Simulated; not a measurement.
## V_P (site 2) in NaP (P2_12_12_1), charge −1

Wanted: the geometry of V_P (site 2) at charge −1 in NaP (P2_12_12_1), and the states that it brings. We take a cell of 64 host atoms with 1 P taken out.

Calculated with an electronic-structure code; plane-wave PAW DFT, PBEsol; relaxation and single points of a defect supercell at fixed charge in a uniform background.

This is a report of a sequence of runs, with most program output left out.

### Step 1. The structure

The cell holds 63 atoms: 32 Na and 31 P. Its edges and angles: a = 12.979 Å, b = 12.979 Å, c = 12.979 Å, α = 128.8°, β = 125.0°, γ = 78.4°. It derives from NaP (space group P2_12_12_1). Nearest the centre at fractional (0.469, 0.482, 0.334): P37 at 2.22 Å, P34 at 2.25 Å, Na19 at 2.96 Å, Na4 at 2.97 Å, Na3 at 2.99 Å, Na22 at 3.04 Å, Na32 at 3.06 Å, Na5 at 3.48 Å. The cell carries charge −1.

Known beforehand: the electronic dielectric constant, (10.88, 7.25, 7.20), and the static one, (16.23, 16.62, 12.17), computed on the host (DFPT, PBEsol).

The cell's shortest repeat is 11.2 Å.

### Step 2. Geometry, PBEsol

Each atom starts 0.03 Å or so off its site in a random direction. Forces are taken at the zone centre alone. The cell holds 1 electron more than the neutral one, with a uniform background that keeps it neutral on the whole.

File qm1.relax/input.yaml:

```yaml
crystal:
  lattice:
    - [-5.604331, 5.98992854, 10.05757802]
    - [5.604331, -5.98992854, 10.05757802]
    - [5.604331, 5.98992854, -10.05757802]
  atoms:
    - { symbol: Na, position: [0.02462326, 0.2807292, 0.58828732] }
    - { symbol: Na, position: [0.02462326, 0.7807292, 0.08828732] }
    - { symbol: Na, position: [0.52462326, 0.2807292, 0.08828732] }
    - { symbol: Na, position: [0.52462326, 0.7807292, 0.58828732] }
    - { symbol: Na, position: [0.22537674, 0.31366406, 0.25610594] }
    - { symbol: Na, position: [0.22537674, 0.81366406, 0.75610594] }
    - { symbol: Na, position: [0.72537674, 0.31366406, 0.75610594] }
    - { symbol: Na, position: [0.72537674, 0.81366406, 0.25610594] }
[... 52 atom lines left out ...]
    - { symbol: P, position: [0.39760715, 0.13503576, 0.41568103] }
    - { symbol: P, position: [0.39760715, 0.63503576, 0.91568103] }
    - { symbol: P, position: [0.89760715, 0.13503576, 0.91568103] }
    - { symbol: P, position: [0.89760715, 0.63503576, 0.41568103] }
  supercell: [1, 1, 1]
  defects: [{ vacancy: 48 }]
total_charge: -1
basis:
  ecutwfc: 420
  xc_grid: 2
hamiltonian:
  xc: pbesol
kpoints:
  mp_grid: { grid: [1, 1, 1] }
scf:
  occupations: { method: fixed }
  max_iter: 100
output:
  forces: true
  charged_corrections:
    epsilon: [10.88, 7.25, 7.2]
    static_epsilon: [16.23, 16.62, 12.17]
relax:
  f_tol: 0.02
  max_steps: 80
  random_displacement: { amplitude: 0.03, seed: 3619 }
checkpoint:
  write: "../qm1.relax.run"
  compress: false
  write_wavefunctions: true
  write_every: 100000
```

The run is started by

```sh
dft run input.yaml --threads 4 --pin off --max-ram 6594MiB --backend cpu --events-out ev --progress --plain --runs-dir out
```

Wall time 52 s (4 threads of Arm Neoverse V2, shared host); peak memory 1.6 GiB.

The steps of the relaxation:

| step | energy less that of the first step (eV) | largest force component (eV/Å) |
| --- | --- | --- |
| 1 | 0.0000 | 0.5203 |
| 2 | -0.4394 | 0.2280 |
| 3 | -0.5442 | 0.1346 |
| 4 | -0.5773 | 0.0918 |
| 5 | -0.5694 | 0.1548 |
| 6 | -0.5913 | 0.0260 |
| 7 | -0.5925 | 0.0085 |

Relaxation step 5 was tried and not accepted.

The atoms that moved most (Å, from the sites as typed, ahead of the random displacement, the mean shift of all atoms taken out):

| atom | dx | dy | dz | length |
| --- | --- | --- | --- | --- |
| Na19 | 0.161 | -0.414 | 0.297 | 0.534 |
| Na4 | 0.146 | 0.260 | -0.168 | 0.342 |
| Na11 | -0.028 | 0.270 | 0.107 | 0.292 |
| Na22 | -0.077 | 0.252 | -0.091 | 0.279 |
| Na5 | 0.093 | -0.143 | 0.218 | 0.276 |
| Na3 | -0.007 | -0.260 | 0.071 | 0.270 |
| Na9 | -0.011 | -0.214 | -0.115 | 0.243 |
| P34 | 0.210 | 0.030 | -0.079 | 0.227 |

The largest force component ends at 0.0085 eV/Å, within the tolerance of 0.02 eV/Å. The energy fell by 0.59 eV, counted from the randomly displaced start.

The atoms nearest to the centre after the run:

```
atom  distance (Å)
 P37         2.355
Na19         2.448
 P34         2.453
Na22         2.791
 Na3         3.031
 Na4         3.066
Na32         3.131
 Na5         3.317
```

### Step 3. Single point on the relaxed structure

This run also reports how far each state near the gap is spread.

File qm1.point/input.yaml:

```yaml
crystal:
  checkpoint: "../qm1.relax.run"
  host: checkpoint
total_charge: -1
basis:
  ecutwfc: 420
  xc_grid: 2
hamiltonian:
  xc: pbesol
kpoints:
  mp_grid: { grid: [1, 1, 1] }
scf:
  occupations: { method: fixed }
  max_iter: 100
output:
  forces: true
  eigenvalues: true
  charged_corrections:
    epsilon: [10.88, 7.25, 7.2]
    static_epsilon: [16.23, 16.62, 12.17]
    defect_position: [0.46861, 0.48174, 0.33376]
  eigenstates: { localisation: true }
  populations: true
  band_densities: [{ bands: [v1, v1] }, { bands: [c1, c1] }]
  write_density: true
  write_potential: true
  volumetric_format: npy
checkpoint:
  read: "../qm1.relax.run"
  write: "../qm1.point.run"
  compress: false
  write_wavefunctions: false
  write_every: 100000
```

Wall time 7.8 s (4 threads); peak memory 1.5 GiB; 29 s of CPU time.

States next to the filling edge at the first k-point, on the run's own zero (eigenstates.tsv). The participation number counts the atoms that a state is spread over, of 63; bands count from 0.

```csv
spin,band,energy (eV),occupation,participation,largest share on,share
both,216,4.159,2.00,25.8,P60,0.10
both,217,4.245,2.00,29.1,P49,0.10
both,218,4.285,2.00,32.1,P34,0.10
both,219,4.577,2.00,20.8,P37,0.13
both,220,4.668,2.00,31.0,P34,0.10
both,221,5.168,2.00,11.3,P34,0.19
both,222,5.788,0.00,53.9,P62,0.03
both,223,6.171,0.00,40.6,Na32,0.06
both,224,6.253,0.00,48.4,Na11,0.04
both,225,6.323,0.00,47.0,Na32,0.04
both,226,6.435,0.00,40.5,P36,0.05
```

Under PBEsol at the zone centre alone, the highest filled state is spread over 11 of 63 atoms, and the lowest empty one, 0.62 eV above it, is spread over 54 of 63 atoms.

Löwdin populations of the atoms near the centre, and their excess over far atoms of the same element, which can also hold differences between inequivalent host sites (the log counts sites from 0):

```csv
atom,distance from the centre (Å),electrons,excess
P37,2.35,6.004,0.470
Na19,2.45,8.383,-0.007
P34,2.45,6.001,0.467
Na22,2.79,8.391,0.001
Na3,3.03,8.428,0.038
Na4,3.07,8.428,0.038
Na32,3.13,8.368,-0.023
Na5,3.32,8.380,-0.010
```

Smooth density of the highest filled band in the bc plane at fractional x = 0.469, through the centre, with atoms of Na and P within 0.45 Å of it.

Ten steps, logarithmic in the rise over the least value, from '0' (0.00 × 1e-2 Å⁻³) to '9' (9.66 × 1e-2 Å⁻³), each cell a mean:
```
3443210000000000000001221000000000002
5543100000000000000112321000000000024
5431000000000000001122210000000000134
1000000011100000001111000000000000011
2100000111000000000000112100000001333
2100001100122110000012344332100123443
0000000013432100011245666543110112211
0000000024421001333578887642000000000
0000000123100002335799986310000000000
0000000110000011356899752110000000000
0000000001111112234566765321000000000
0000000011100000257999864311000000000
0000100000000013689998643210000000000
0012210000000135677765321000000000000
0122211000000234444321000000000000000
1122110000121011110000000000000000000
1111110000110011111100000000000000000
0000000000012333322110000000111000000
0000000001233443321100000002221000000
0000000012233332210000000012210000000
0112221112222211000000000000000000000
2344321111100000000000000000000000001
3332100000000000000000000000000000012
1111000000000000000000000000000000001
```
Columns run along b (13.0 Å), rows up along c (13.0 Å). Atoms in or near the plane, at fractional coordinates: Na at (0.28, 0.07), Na at (0.44, 0.66), Na at (0.95, 0.18), Na at (0.30, 0.34), Na at (0.77, 0.87), P at (0.04, 0.03), P at (0.55, 0.55), P at (0.21, 0.67), P at (0.70, 0.17), P at (0.99, 0.84).

Smooth density of the lowest empty band in the bc plane at fractional x = 0.469, through the centre, with atoms of Na and P within 0.45 Å of it.

Ten steps, logarithmic in the rise over the least value, from '0' (0.00 × 1e-2 Å⁻³) to '9' (1.75 × 1e-2 Å⁻³), each cell a mean:
```
3443100000001233334568874577666554211
2222111000013444445678744666655544333
4443211000135665445555235665443455565
2332111001467765433210244443434555653
1111111102566643110002233322334444333
1001223321344210000011111112332112443
0012356653321100100001233201100134432
0023678867754212200146776521002333321
0135798788764322102579998631111222210
0135777777655432104789997421000111110
0012333455655543213445664100000111111
2345664256665555556642210000000122222
4678873466666666777642100000001234444
6788743566666667776542211000023455555
6666335566554566665432110000145666555
4431245554564455543221110001357765544
1012445543543444322111111001466654322
0133444433334322100001122331233210000
1233333333332100000001346775543210000
1221111111100000000013578877875431332
1013432100000000000024688789865432321
1456764200000011000024666777665543321
3458863101100011110001232356666554311
3577631000000112222235675256666554312
```
Columns run along b (13.0 Å), rows up along c (13.0 Å). Atoms in or near the plane, at fractional coordinates: Na at (0.28, 0.07), Na at (0.44, 0.66), Na at (0.95, 0.18), Na at (0.30, 0.34), Na at (0.77, 0.87), P at (0.04, 0.03), P at (0.55, 0.55), P at (0.21, 0.67), P at (0.70, 0.17), P at (0.99, 0.84).

Valence density in the bc plane at fractional x = 0.469, through the centre, with atoms of Na and P within 0.45 Å of it. It is the smooth field of the valence electrons, not physical close to the nuclei.

Values in units of 1e0 e/Å³, 13 rows by 16 columns, each cell a mean:
```
 0.7  0.4  0.1  0.2  0.1  0.1  0.1  0.0  0.1  0.5  0.6  0.3  0.1  0.1  0.1  0.4
 0.5  0.4  0.1  0.0  0.1  0.2  0.1  0.1  0.2  0.3  0.2  0.4  2.1  0.2  0.2  0.5
 0.4  0.1  0.0  0.1  0.3  0.2  0.1  0.1  0.1  0.1  0.1  1.2  1.3  0.1  0.5  0.5
 0.1  0.0  0.2  0.5  0.6  0.2  0.7  4.4  0.4  0.1  0.1  0.1  0.1  0.1  0.2  0.2
 0.0  0.2  0.6  0.4  0.4  0.1  3.6  3.7  0.3  0.5  0.4  0.1  0.1  0.1  0.1  0.0
 0.1  0.3  0.6  0.5  0.2  0.1  0.1  0.3  0.5  0.5  0.4  0.2  0.5  0.1  0.0  0.0
 0.1  0.3  0.6  0.4  0.1  0.0  0.1  0.4  0.6  0.3  0.1  0.1  0.0  0.0  0.0  0.0
 0.1  0.4  0.5  0.2  0.1  0.3  0.1  0.1  0.1  0.0  0.0  0.0  0.1  0.1  0.1  0.1
 0.1  0.1  0.1  0.2  5.7  2.8  0.1  0.0  0.0  0.0  0.0  0.1  0.2  0.2  0.1  0.1
 0.4  0.0  0.0  0.4  1.5  0.1  0.0  0.0  0.0  0.0  0.1  0.3  0.4  0.2  0.1  1.1
 0.5  0.1  0.1  0.1  0.0  0.1  0.0  0.0  0.0  0.1  0.4  0.5  0.5  0.1  3.2 10.0
 0.4  0.6  0.4  0.1  0.6  0.5  0.0  0.0  0.1  0.3  0.6  0.6  0.2  0.1  0.9  0.4
 0.5  0.5  0.2  0.7  4.7  0.5  0.0  0.0  0.1  0.3  0.6  0.5  0.1  0.0  0.1  0.4
```
Columns run along b (13.0 Å), rows up along c (13.0 Å). Atoms in or near the plane, at fractional coordinates: Na at (0.28, 0.07), Na at (0.44, 0.66), Na at (0.95, 0.18), Na at (0.30, 0.34), Na at (0.77, 0.87), P at (0.04, 0.03), P at (0.55, 0.55), P at (0.21, 0.67), P at (0.70, 0.17), P at (0.99, 0.84).

### Step 4. A run that was set up wrongly

The same state is set up once more, with less care.

File qm1.try0/input.yaml:

```yaml
crystal:
  lattice:
    - [-5.604331, 5.98992854, 10.05757802]
    - [5.604331, -5.98992854, 10.05757802]
    - [5.604331, 5.98992854, -10.05757802]
  atoms:
    - { symbol: Na, position: [0.02329762, 0.27438304, 0.58167306] }
    - { symbol: Na, position: [0.02802239, 0.7737443, 0.08630091] }
    - { symbol: Na, position: [0.50659525, 0.28344133, 0.06583525] }
    - { symbol: Na, position: [0.53812272, 0.78518521, 0.62284903] }
    - { symbol: Na, position: [0.22442808, 0.33254965, 0.2523266] }
[... 3 atom lines left out ...]
    - { symbol: Na, position: [0.28413141, 0.46241032, 0.97496005] }
[... 9 atom lines left out ...]
    - { symbol: Na, position: [0.49680028, 0.29566995, 0.34456252] }
[... 2 atom lines left out ...]
    - { symbol: Na, position: [0.25024926, 0.58676854, 0.26435521] }
[... 1 atom line left out ...]
    - { symbol: Na, position: [0.72644561, 0.59637803, 0.75032822] }
[... 7 atom lines left out ...]
    - { symbol: Na, position: [0.6621935, 0.65889494, 0.39755594] }
[... 1 atom line left out ...]
    - { symbol: P, position: [0.45333581, 0.55409896, 0.54932491] }
[... 2 atom lines left out ...]
    - { symbol: P, position: [0.28794995, 0.31734073, 0.0645037] }
[... 14 atom lines left out ...]
    - { symbol: P, position: [0.26558481, 0.11394366, -0.0030668] }
    - { symbol: P, position: [0.2753072, 0.62594592, 0.52306723] }
[... 9 atom lines left out ...]
    - { symbol: P, position: [0.89412601, 0.63429069, 0.41256811] }
  host:
    repeats: [1, 1, 1]
    atoms:
      - { symbol: Na, position: [0.02462326, 0.2807292, 0.58828732] }
      - { symbol: Na, position: [0.02462326, 0.7807292, 0.08828732] }
      # ... 62 more atoms of the perfect host
total_charge: -1
basis:
  ecutwfc: 420
  xc_grid: 2
hamiltonian:
  xc: pbe96
kpoints:
  mp_grid: { grid: [1, 1, 1] }
scf:
  occupations: { method: fixed }
  max_iter: 80
output:
  forces: true
  eigenvalues: true
  charged_corrections:
    epsilon: [10.88, 7.25, 7.2]
    static_epsilon: [16.23, 16.62, 12.17]
    defect_position: [0.46861, 0.48174, 0.33376]
```

Elapsed: 0.01 s, on 4 threads; peak memory 0.13 GiB.

The input was rejected at the start.

The program's message: “Error: YAML parse error: error: line 142 column 7: hamiltonian.xc: unknown variant `pbe96`, expected one of `lda`, `lda-pw`, `pw92`, `pbe`, `pbesol`, `rpbe`, `revpbe`, `blyp`, `pbe0`, `revpbe0`, `b3ly …”

The fault put into the input: an unknown functional.

What was changed: hamiltonian.xc = "pbe96" (was "pbesol").

### Step 5. Results

```yaml
charge: −1
total_moment: none, the run has no spin polarisation
energy_gained_in_the_first_finished_relaxation_of_this_state_as_set_up: 0.59 eV, from the randomly displaced start
largest_displacement_from_the_ideal_sites: 0.53 Å
atoms_nearest_to_the_centre: P 2.35, Na 2.45, P 2.45, Na 2.79, Na 3.03, Na 3.07 Å
highest_filled_state_at_the_first_k_point: spread over 11 of 63 atoms
lowest_empty_state_at_the_first_k_point: 0.62 eV above it, spread over 54 of 63 atoms
```

In words: At charge −1 the cell relaxes by 0.59 eV from its start (a figure that depends in part on that start) in its first finished relaxation; after the last one (PBEsol) atoms stand up to 0.53 Å from the ideal sites; at the first k-point the highest filled state is spread over 11 of 63 atoms and the lowest empty one lies 0.62 eV above it. The energy fell by 0.593 eV from the randomly displaced start; against the sites as typed, Na19 ends farthest off, by 0.53 Å, once the mean shift is taken out. Filled and empty levels lie under 1 eV apart, and no spin-polarised run was made, so a triplet could lie lower. Keep in mind: sampling at the zone centre alone can move energies of charged and open-shell states by tenths of an eV or more in cells of this size; PBEsol makes the gap too small and tends to spread out bound carriers.

[Logs are printed without paths, hosts, clocks, repeated set-up lines and the standing remarks that a program may print on its own settings, such as how far it seeks lower states.]

[Hosts, paths, dates, database ids (printed as entryN), source tags and the programs' standing remarks are cut or masked in the printed files.]

[A defect's name tells the site on which it was built; relaxed atoms can leave that site.]

[For some hosts the program warned that the k-mesh of the response run may be too coarse for force constants and the static dielectric constant; such warnings are not shown here.]
